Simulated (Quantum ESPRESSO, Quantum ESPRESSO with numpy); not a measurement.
# K2Se: deformation potentials from strained cells, part 2 of 2

What does a small strain do to the gap and valleys of K2Se? The cell was relaxed beforehand at this level; its volume lies 10.2 % under that of the starting entry.

Quantum ESPRESSO 7.5; DFT LDA, scalar-relativistic, plane waves, GBRV ultrasoft pseudopotentials.

So far. Step 6 (Ground state of the strained cell: uniform, -1 %): The run ends at a pressure of 0.30 GPa. Step 8 (Ground state of the strained cell: along z, +1 %): The run ends at a pressure of -0.62 GPa.

**10. Ground state of the strained cell: along z, -1 %**

The same strain reversed: the difference of the two runs gives the linear term.

The cell differs from the one that the last finished run ended in (a 5.264 → 5.211 Å, b 5.264 → 5.211 Å, α 60.2 → 59.8°, β 60.2 → 59.8°, γ 59.7 → 60.3°).

The input, scf.in:

```
 &control
    calculation='scf',
    prefix='x',
    outdir='./tmp',
    pseudo_dir='./pseudo',
    tprnfor=.true.,
    tstress=.true.,
 /
 &system
    ibrav=0,
    nat=3,
    ntyp=2,
    ecutwfc=40.0,
    ecutrho=240.0,
    occupations='fixed',
    nbnd=14,
 /
 &electrons
    conv_thr=1.0d-10,
    mixing_beta=0.7,
    electron_maxstep=100,
 /
ATOMIC_SPECIES
 K      39.0983  K.upf
 Se     78.9710  Se.upf
CELL_PARAMETERS angstrom
     0.000000000    3.703401391    3.666367377
     3.703401391    0.000000000    3.666367377
     3.703401391    3.703401391    0.000000000
ATOMIC_POSITIONS crystal
 K      0.250000000   0.250000000   0.250000000
 K      0.750000000   0.750000000   0.750000000
 Se     0.000000000   0.000000000   0.000000000
K_POINTS automatic
 4 4 4 0 0 0
```

Run with:

```bash
> OMP_NUM_THREADS=1 mpirun -n 4 pw.x -nk 4 -in scf.in > scf.out
```

The log of the run:

```text
[banner, memory and clock lines left out]
Program PWSCF v.7.5

     Message from routine setup:
     using ibrav=0 with symmetry is DISCOURAGED, use correct ibrav instead

     G-vector sticks info

     bravais-lattice index     =            0
     lattice parameter (alat)  =       9.8479  a.u.
     unit-cell volume          =     678.6786 (a.u.)^3
     number of atoms/cell      =            3
     number of atomic types    =            2
     number of electrons       =        24.00
[...]
atom    3 type  2   force =     0.00000000    0.00000000   -0.00000000

     Total force =     0.000000     Total SCF correction =     0.000000

     Computing stress (Cartesian axis) and pressure

          total   stress  (Ry/bohr**3)                   (kbar)     P=       -1.87
[...]
0.00000000  -0.00001735  -0.00000000            0.00       -2.55       -0.00
  -0.00000000  -0.00000000  -0.00000338           -0.00       -0.00       -0.50

     XML data file, charge density, pseudopotentials, collected wavefunctions
[key lines of the parts left out:]
!    total energy              =    -157.36188881 Ry
convergence has been achieved in  23 iterations
```

The job ended after 11 s (4 MPI ranks of Arm Neoverse V2, shared host; peak memory 0.21 GiB).

The run ends at a pressure of -0.19 GPa.

**11. Strained cell: along z, -1 %**

The input, bands.in:

```
 &control
  verbosity = 'high'
    calculation='bands',
    prefix='x',
    outdir='./tmp',
    pseudo_dir='./pseudo',
 /
 &system
  nbnd = 19
    ibrav=0,
    nat=3,
    ntyp=2,
    ecutwfc=40.0,
    ecutrho=240.0,
    occupations='fixed',
 /
 &electrons
  diago_full_acc = .true.
  diago_thr_init = 1.0d-9
    conv_thr=1.0d-10,
    mixing_beta=0.7,
    electron_maxstep=100,
 /
ATOMIC_SPECIES
 K      39.0983  K.upf
 Se     78.9710  Se.upf
CELL_PARAMETERS angstrom
     0.000000000    3.703401391    3.666367377
     3.703401391    0.000000000    3.666367377
     3.703401391    3.703401391    0.000000000
ATOMIC_POSITIONS crystal
 K      0.250000000   0.250000000   0.250000000
 K      0.750000000   0.750000000   0.750000000
 Se     0.000000000   0.000000000   0.000000000
K_POINTS crystal
 4
   0.000000000  0.000000000  0.000000000 1
   0.000000000  0.500000000  0.500000000 1
   0.500000000  0.000000000  0.500000000 1
   0.500000000  0.500000000  0.000000000 1
```

Run with:

```bash
> OMP_NUM_THREADS=1 mpirun -n 4 pw.x -nk 4 -in bands.in > bands.out
```

The log of the run:

```text
[banner, memory and clock lines left out]
Program PWSCF v.7.5

     Atomic positions and unit cell read from directory:
     ./tmp/x.save/

     Message from routine setup:
     using ibrav=0 with symmetry is DISCOURAGED, use correct ibrav instead

     G-vector sticks info

     bravais-lattice index     =            0
     lattice parameter (alat)  =       9.8479  a.u.
     unit-cell volume          =     678.6786 (a.u.)^3
     number of atoms/cell      =            3
     number of atomic types    =            2
     number of electrons       =        24.00
[...]
10.3141  10.4416  10.9319

          k = 0.7036 0.0000 0.0000 (  2902 PWs)   bands (ev):

   -25.9642 -25.9306 -10.0959  -9.8965  -9.8711  -9.5030  -9.4940  -9.4656
[...]
10.1439  10.2330  10.5274

          k = 0.0000 0.7036 0.0000 (  2902 PWs)   bands (ev):

[...]
10.1439  10.2330  10.5274

          k = 0.0000 0.0000 0.7107 (  2914 PWs)   bands (ev):

   -25.9606 -25.9341 -10.1115  -9.8773  -9.8773  -9.4991  -9.4991  -9.4611
    -7.0377   1.8789   2.8073   2.8073   6.0002   7.7233   9.1379   9.8078
    10.1209  10.1209  10.5969

     XML data file, pseudopotentials, collected wavefunctions
```

Elapsed: 3 s, on 4 MPI ranks; peak memory 0.21 GiB.

From the highest filled level of the list; bands 1 to 12 are filled. Levels at the listed points:

| k1 | k2 | k3 | band 10 (eV) | band 11 (eV) | band 12 (eV) | band 13 (eV) | band 14 (eV) | band 15 (eV) |
| --- | --- | --- | --- | --- | --- | --- | --- | --- |
| 0 | 0 | 0 | -0.2727 | -0.2727 | -0.2616 | 2.122 | 5.118 | 5.16 |
| 0 | 0.5 | 0.5 | -0.9624 | -0.006 | 0 | 3.154 | 4.929 | 6.285 |
| 0.5 | 0 | 0.5 | -0.9624 | -0.006 | 0 | 3.154 | 4.929 | 6.285 |
| 0.5 | 0.5 | 0 | -0.9465 | -0.018 | -0.018 | 3.175 | 4.898 | 6.312 |

**12. Ground state of the strained cell: shear along [111], +1 %**

A shear along [111] gives the trigonal potential and C44. The ions follow it, since the sublattices can shift against each other.

The cell differs from the one that the last finished run ended in (a 5.211 → 5.290 Å, b 5.211 → 5.290 Å, c 5.237 → 5.290 Å, α 59.8 → 58.7°, β 59.8 → 58.7°, γ 60.3 → 58.7°).

The input, relax.in:

```
 &control
    calculation='relax',
    prefix='x',
    outdir='./tmp',
    pseudo_dir='./pseudo',
    tprnfor=.true.,
    tstress=.true.,
    forc_conv_thr=1.5d-04,
    etot_conv_thr=1.0d-06,
    nstep=40,
 /
 &system
    ibrav=0,
    nat=3,
    ntyp=2,
    ecutwfc=40.0,
    ecutrho=240.0,
    occupations='fixed',
    nbnd=14,
 /
 &electrons
    conv_thr=1.0d-10,
    mixing_beta=0.7,
    electron_maxstep=100,
 /
 &ions
 /
ATOMIC_SPECIES
 K      39.0983  K.upf
 Se     78.9710  Se.upf
CELL_PARAMETERS angstrom
     0.074068028    3.740435405    3.740435405
     3.740435405    0.074068028    3.740435405
     3.740435405    3.740435405    0.074068028
ATOMIC_POSITIONS crystal
 K      0.250000000   0.250000000   0.250000000
 K      0.750000000   0.750000000   0.750000000
 Se     0.000000000   0.000000000   0.000000000
K_POINTS automatic
 4 4 4 0 0 0
```

Run with:

```bash
> OMP_NUM_THREADS=1 mpirun -n 4 pw.x -nk 4 -in relax.in > relax.out
```

The log of the run:

```text
[banner, memory and clock lines left out]
Program PWSCF v.7.5

     Message from routine setup:
     using ibrav=0 with symmetry is DISCOURAGED, use correct ibrav instead

     G-vector sticks info

     bravais-lattice index     =            0
     lattice parameter (alat)  =       9.9972  a.u.
     unit-cell volume          =     685.3296 (a.u.)^3
     number of atoms/cell      =            3
     number of atomic types    =            2
     number of electrons       =        24.00
[...]
bfgs converged in   9 scf cycles and   8 bfgs steps
     (criteria: energy <  1.0E-06 Ry, force <  1.5E-04 Ry/Bohr)

     End of BFGS Geometry Optimization

     Final energy             =    -157.3619449300 Ry

     File ./tmp/x.bfgs deleted, as requested
Begin final coordinates

ATOMIC_POSITIONS (crystal)
[...]
K                0.7521031476        0.7521031476        0.7521031476
Se               0.0000000000       -0.0000000000        0.0000000000
End final coordinates

     XML data file, charge density, pseudopotentials, collected wavefunctions
[key lines of the parts left out:]
!    total energy              =    -157.36194493 Ry
convergence has been achieved in   2 iterations
```

Elapsed: 45 s, on 4 MPI ranks; peak memory 0.21 GiB; 3 min of CPU time.

The relaxation ends 0.5 meV an atom lower, with a largest force of 2.9e-5 eV/Å.

**13. Strained cell: shear along [111], +1 %**

Changes to bands.in since step 11:

```diff
@@ -23,3 +23,3 @@
  /
-ATOMIC_SPECIES
+ ATOMIC_SPECIES
  K      39.0983  K.upf
@@ -27,8 +27,8 @@
 CELL_PARAMETERS angstrom
-     0.000000000    3.703401391    3.666367377
-     3.703401391    0.000000000    3.666367377
-     3.703401391    3.703401391    0.000000000
+     0.074068028    3.740435405    3.740435405
+     3.740435405    0.074068028    3.740435405
+     3.740435405    3.740435405    0.074068028
 ATOMIC_POSITIONS crystal
- K      0.250000000   0.250000000   0.250000000
- K      0.750000000   0.750000000   0.750000000
+ K      0.247896852   0.247896852   0.247896852
+ K      0.752103148   0.752103148   0.752103148
  Se     0.000000000   0.000000000   0.000000000
```

Run with:

```bash
> OMP_NUM_THREADS=1 mpirun -n 4 pw.x -nk 4 -in bands.in > bands.out
```

The log of the run:

```text
[banner, memory and clock lines left out]
Program PWSCF v.7.5

     Atomic positions and unit cell read from directory:
     ./tmp/x.save/

     Message from routine setup:
     using ibrav=0 with symmetry is DISCOURAGED, use correct ibrav instead

     G-vector sticks info

     bravais-lattice index     =            0
     lattice parameter (alat)  =       9.9972  a.u.
     unit-cell volume          =     685.3296 (a.u.)^3
     number of atoms/cell      =            3
     number of atomic types    =            2
     number of electrons       =        24.00
[...]
10.2862  10.2862  10.6681

          k = 0.7144-0.0071-0.0071 (  2934 PWs)   bands (ev):

   -26.0475 -26.0175 -10.1683  -9.9628  -9.9538  -9.5901  -9.5833  -9.5533
[...]
10.0605  10.0960  10.3888

          k =-0.0071 0.7144-0.0071 (  2934 PWs)   bands (ev):

[...]
10.0605  10.0960  10.3888

          k =-0.0071-0.0071 0.7144 (  2934 PWs)   bands (ev):

   -26.0475 -26.0175 -10.1683  -9.9628  -9.9538  -9.5901  -9.5833  -9.5533
    -7.1052   1.8130   2.7274   2.7694   5.9201   7.6587   9.0441   9.6226
    10.0605  10.0960  10.3888

     XML data file, pseudopotentials, collected wavefunctions
```

Run time: 3.8 s. Hardware: 4 MPI ranks; peak memory 0.21 GiB; 15 s of CPU time.

From the highest filled level of the list; bands 1 to 12 are filled. Levels at the listed points:

| k1 | k2 | k3 | band 10 (eV) | band 11 (eV) | band 12 (eV) | band 13 (eV) | band 14 (eV) | band 15 (eV) |
| --- | --- | --- | --- | --- | --- | --- | --- | --- |
| 0 | 0 | 0 | -0.3121 | -0.2469 | -0.2469 | 2.086 | 5.134 | 5.134 |
| 0 | 0.5 | 0.5 | -0.9564 | -0.0421 | 0 | 3.151 | 4.889 | 6.275 |
| 0.5 | 0 | 0.5 | -0.9564 | -0.0421 | 0 | 3.151 | 4.889 | 6.275 |
| 0.5 | 0.5 | 0 | -0.9564 | -0.0421 | 0 | 3.151 | 4.889 | 6.275 |

**14. Ground state of the strained cell: shear along [111], -1 %**

The same strain reversed: the difference of the two runs gives the linear term.

The cell differs from the one that the last finished run ended in (a 5.290 → 5.186 Å, b 5.290 → 5.186 Å, c 5.290 → 5.186 Å, α 58.7 → 61.3°, β 58.7 → 61.3°, γ 58.7 → 61.3°).

Changes to relax.in since step 12:

```diff
@@ -31,5 +31,5 @@
 CELL_PARAMETERS angstrom
-     0.074068028    3.740435405    3.740435405
-     3.740435405    0.074068028    3.740435405
-     3.740435405    3.740435405    0.074068028
+    -0.074068028    3.666367377    3.666367377
+     3.666367377   -0.074068028    3.666367377
+     3.666367377    3.666367377   -0.074068028
 ATOMIC_POSITIONS crystal
```

Run with:

```bash
> OMP_NUM_THREADS=1 mpirun -n 4 pw.x -nk 4 -in relax.in > relax.out
```

The log of the run:

```text
[banner, memory and clock lines left out]
Program PWSCF v.7.5

     Message from routine setup:
     using ibrav=0 with symmetry is DISCOURAGED, use correct ibrav instead

     G-vector sticks info

     bravais-lattice index     =            0
     lattice parameter (alat)  =       9.7993  a.u.
     unit-cell volume          =     685.3269 (a.u.)^3
     number of atoms/cell      =            3
     number of atomic types    =            2
     number of electrons       =        24.00
[...]
bfgs converged in   9 scf cycles and   8 bfgs steps
     (criteria: energy <  1.0E-06 Ry, force <  1.5E-04 Ry/Bohr)

     End of BFGS Geometry Optimization

     Final energy             =    -157.3619396749 Ry

     File ./tmp/x.bfgs deleted, as requested
Begin final coordinates

ATOMIC_POSITIONS (crystal)
[...]
K                0.7474820889        0.7474820889        0.7474820889
Se               0.0000000000        0.0000000000       -0.0000000000
End final coordinates

     XML data file, charge density, pseudopotentials, collected wavefunctions
[key lines of the parts left out:]
!    total energy              =    -157.36193967 Ry
convergence has been achieved in   8 iterations
```

Wall time 39 s (4 MPI ranks); peak memory 0.21 GiB; 2.6 min of CPU time.

The relaxation ends 0.8 meV an atom lower, with a largest force of 4.6e-5 eV/Å.

**15. Strained cell: shear along [111], -1 %**

Changes to bands.in since step 13:

```diff
@@ -27,8 +27,8 @@
 CELL_PARAMETERS angstrom
-     0.074068028    3.740435405    3.740435405
-     3.740435405    0.074068028    3.740435405
-     3.740435405    3.740435405    0.074068028
+    -0.074068028    3.666367377    3.666367377
+     3.666367377   -0.074068028    3.666367377
+     3.666367377    3.666367377   -0.074068028
 ATOMIC_POSITIONS crystal
- K      0.247896852   0.247896852   0.247896852
- K      0.752103148   0.752103148   0.752103148
+ K      0.252517911   0.252517911   0.252517911
+ K      0.747482089   0.747482089   0.747482089
  Se     0.000000000   0.000000000   0.000000000
```

Run with:

```bash
> OMP_NUM_THREADS=1 mpirun -n 4 pw.x -nk 4 -in bands.in > bands.out
```

The log of the run:

```text
[banner, memory and clock lines left out]
Program PWSCF v.7.5

     Atomic positions and unit cell read from directory:
     ./tmp/x.save/

     Message from routine setup:
     using ibrav=0 with symmetry is DISCOURAGED, use correct ibrav instead

     G-vector sticks info

     bravais-lattice index     =            0
     lattice parameter (alat)  =       9.7993  a.u.
     unit-cell volume          =     685.3269 (a.u.)^3
     number of atoms/cell      =            3
     number of atomic types    =            2
     number of electrons       =        24.00
[...]
10.2108  10.3385  10.7527

          k = 0.7002 0.0071 0.0071 (  2938 PWs)   bands (ev):

   -26.0478 -26.0178 -10.1687  -9.9640  -9.9532  -9.5911  -9.5830  -9.5534
[...]
10.0638  10.0959  10.3906

          k = 0.0071 0.7002 0.0071 (  2938 PWs)   bands (ev):

[...]
10.0638  10.0959  10.3906

          k = 0.0071 0.0071 0.7002 (  2938 PWs)   bands (ev):

   -26.0478 -26.0178 -10.1687  -9.9640  -9.9532  -9.5911  -9.5830  -9.5534
    -7.1053   1.8131   2.7265   2.7702   5.9202   7.6590   9.0435   9.6215
    10.0638  10.0959  10.3906

     XML data file, pseudopotentials, collected wavefunctions
```

Run time: 3.4 s. Hardware: 4 MPI ranks; peak memory 0.21 GiB; 13 s of CPU time.

From the highest filled level of the list; bands 1 to 12 are filled. Levels at the listed points:

| k1 | k2 | k3 | band 10 (eV) | band 11 (eV) | band 12 (eV) | band 13 (eV) | band 14 (eV) | band 15 (eV) |
| --- | --- | --- | --- | --- | --- | --- | --- | --- |
| 0 | 0 | 0 | -0.2907 | -0.2907 | -0.2259 | 2.086 | 5.134 | 5.134 |
| 0 | 0.5 | 0.5 | -0.9571 | -0.0436 | 0 | 3.15 | 4.889 | 6.273 |
| 0.5 | 0 | 0.5 | -0.9571 | -0.0436 | 0 | 3.15 | 4.889 | 6.273 |
| 0.5 | 0.5 | 0 | -0.9571 | -0.0436 | 0 | 3.15 | 4.889 | 6.273 |

**16. Deformation potentials**

Levels of different cells share no zero. Differences between bands need none; single edges are taken against the potential at the nuclei and a deep semicore band.

This step: DFT LDA, scalar-relativistic, plane waves, GBRV ultrasoft pseudopotentials (Quantum ESPRESSO with numpy post-processing).

Numbers from this step:

| Quantity | Value |
| --- | --- |
| bulk modulus | 21.8 GPa |
| conduction volume potential | -0.594 eV, from the deepest semicore band |
| valence volume potential | 1.453 eV, from the deepest semicore band |
| C11 | 35.2 GPa |
| C12 | 14.8 GPa |
| C44 | 8.8 GPa |
| effective acoustic potentials | 0.59 eV, electrons, as the scattering model takes them: the volume part, with a shear part where a uniaxial potential or b and d were obtained; below cubic symmetry the r.m.s. over the strain directions that were run, each counted once |
| volume deformation potential of the gap | -2.048 eV, dE_gap/dlnV |
| pressure coefficient of the gap | 93.8 meV/GPa |

Central differences at +-0.01; hydro per unit volume strain; trig: xy = yz = xz; mean over a degenerate set; potential at the nuclei: smooth potential under a Gaussian of 0.2 Å, mean over atoms; neither reference gives absolute potentials. Deformation, by row:

| strain | band | point | kx (Å⁻¹) | ky (Å⁻¹) | kz (Å⁻¹) | dE/d(strain), from the electrostatic potential at the nuclei (eV) | the same from the deepest semicore band (eV) | lowest branch less the mean (eV) | highest branch less the mean (eV) |
| --- | --- | --- | --- | --- | --- | --- | --- | --- | --- |
| hydro | conduction | Γ | 0 | 0 | 0 | -0.53 | -0.594 | - | - |
| hydro | valence | X | -0.848 | 0 | 0 | 1.517 | 1.453 | 0 | 0 |
| zz | conduction | Γ | 0 | 0 | 0 | -0.528 | -0.596 | - | - |
| zz | valence | X | -0.848 | 0 | 0 | 1.015 | 0.948 | -0.298 | 0.298 |
| zz | valence | X | 0 | 0 | -0.848 | 2.524 | 2.457 | 0 | 0 |
| trig | conduction | Γ | 0 | 0 | 0 | -0.02 | -0.023 | - | - |
| trig | valence | X | -0.848 | 0 | 0 | -0.012 | -0.015 | -2.143 | 2.143 |

One per cent more volume, by uniform scaling, moves the gap of 2.11 eV by -20 meV.

**17. Results**

```yaml
bulk_modulus: 21.8 GPa
conduction_volume_potential: -0.594 eV, from the deepest semicore band
valence_volume_potential: 1.453 eV, from the deepest semicore band
c11: 35.2 GPa
c12: 14.8 GPa
c44: 8.8 GPa
effective_acoustic_potentials: 0.59 eV, electrons, as the scattering model takes them: the volume part, with a shear part where a uniaxial potential or b and d were obtained; below cubic symmetry the r.m.s. over the strain directions that were run, each counted once
volume_deformation_potential_of_the_gap: -2.048 eV, dE_gap/dlnV
pressure_coefficient_of_the_gap: 93.8 meV/GPa
```

**Reading.** The gap changes by -2.05 eV per unit of uniform volume strain, and by 94 meV per GPa of hydrostatic pressure. Uniform shrinking of the cell opens the gap. Differences between bands need no reference. Shifts of a single edge depend on the reference, and neither one used here is absolute. Spin–orbit coupling is left out, which can shift and split bands of the heavier elements.

[Launcher and loader lines and one remark on files are left out of these logs.]

[Logs are printed without paths, hosts, clocks, repeated set-up lines and the standing remarks that a program may print on its own settings, such as how far it seeks lower states.]

[Hosts, paths, dates, database ids (printed as entryN), source tags and the programs' standing remarks are cut or masked in the printed files.]
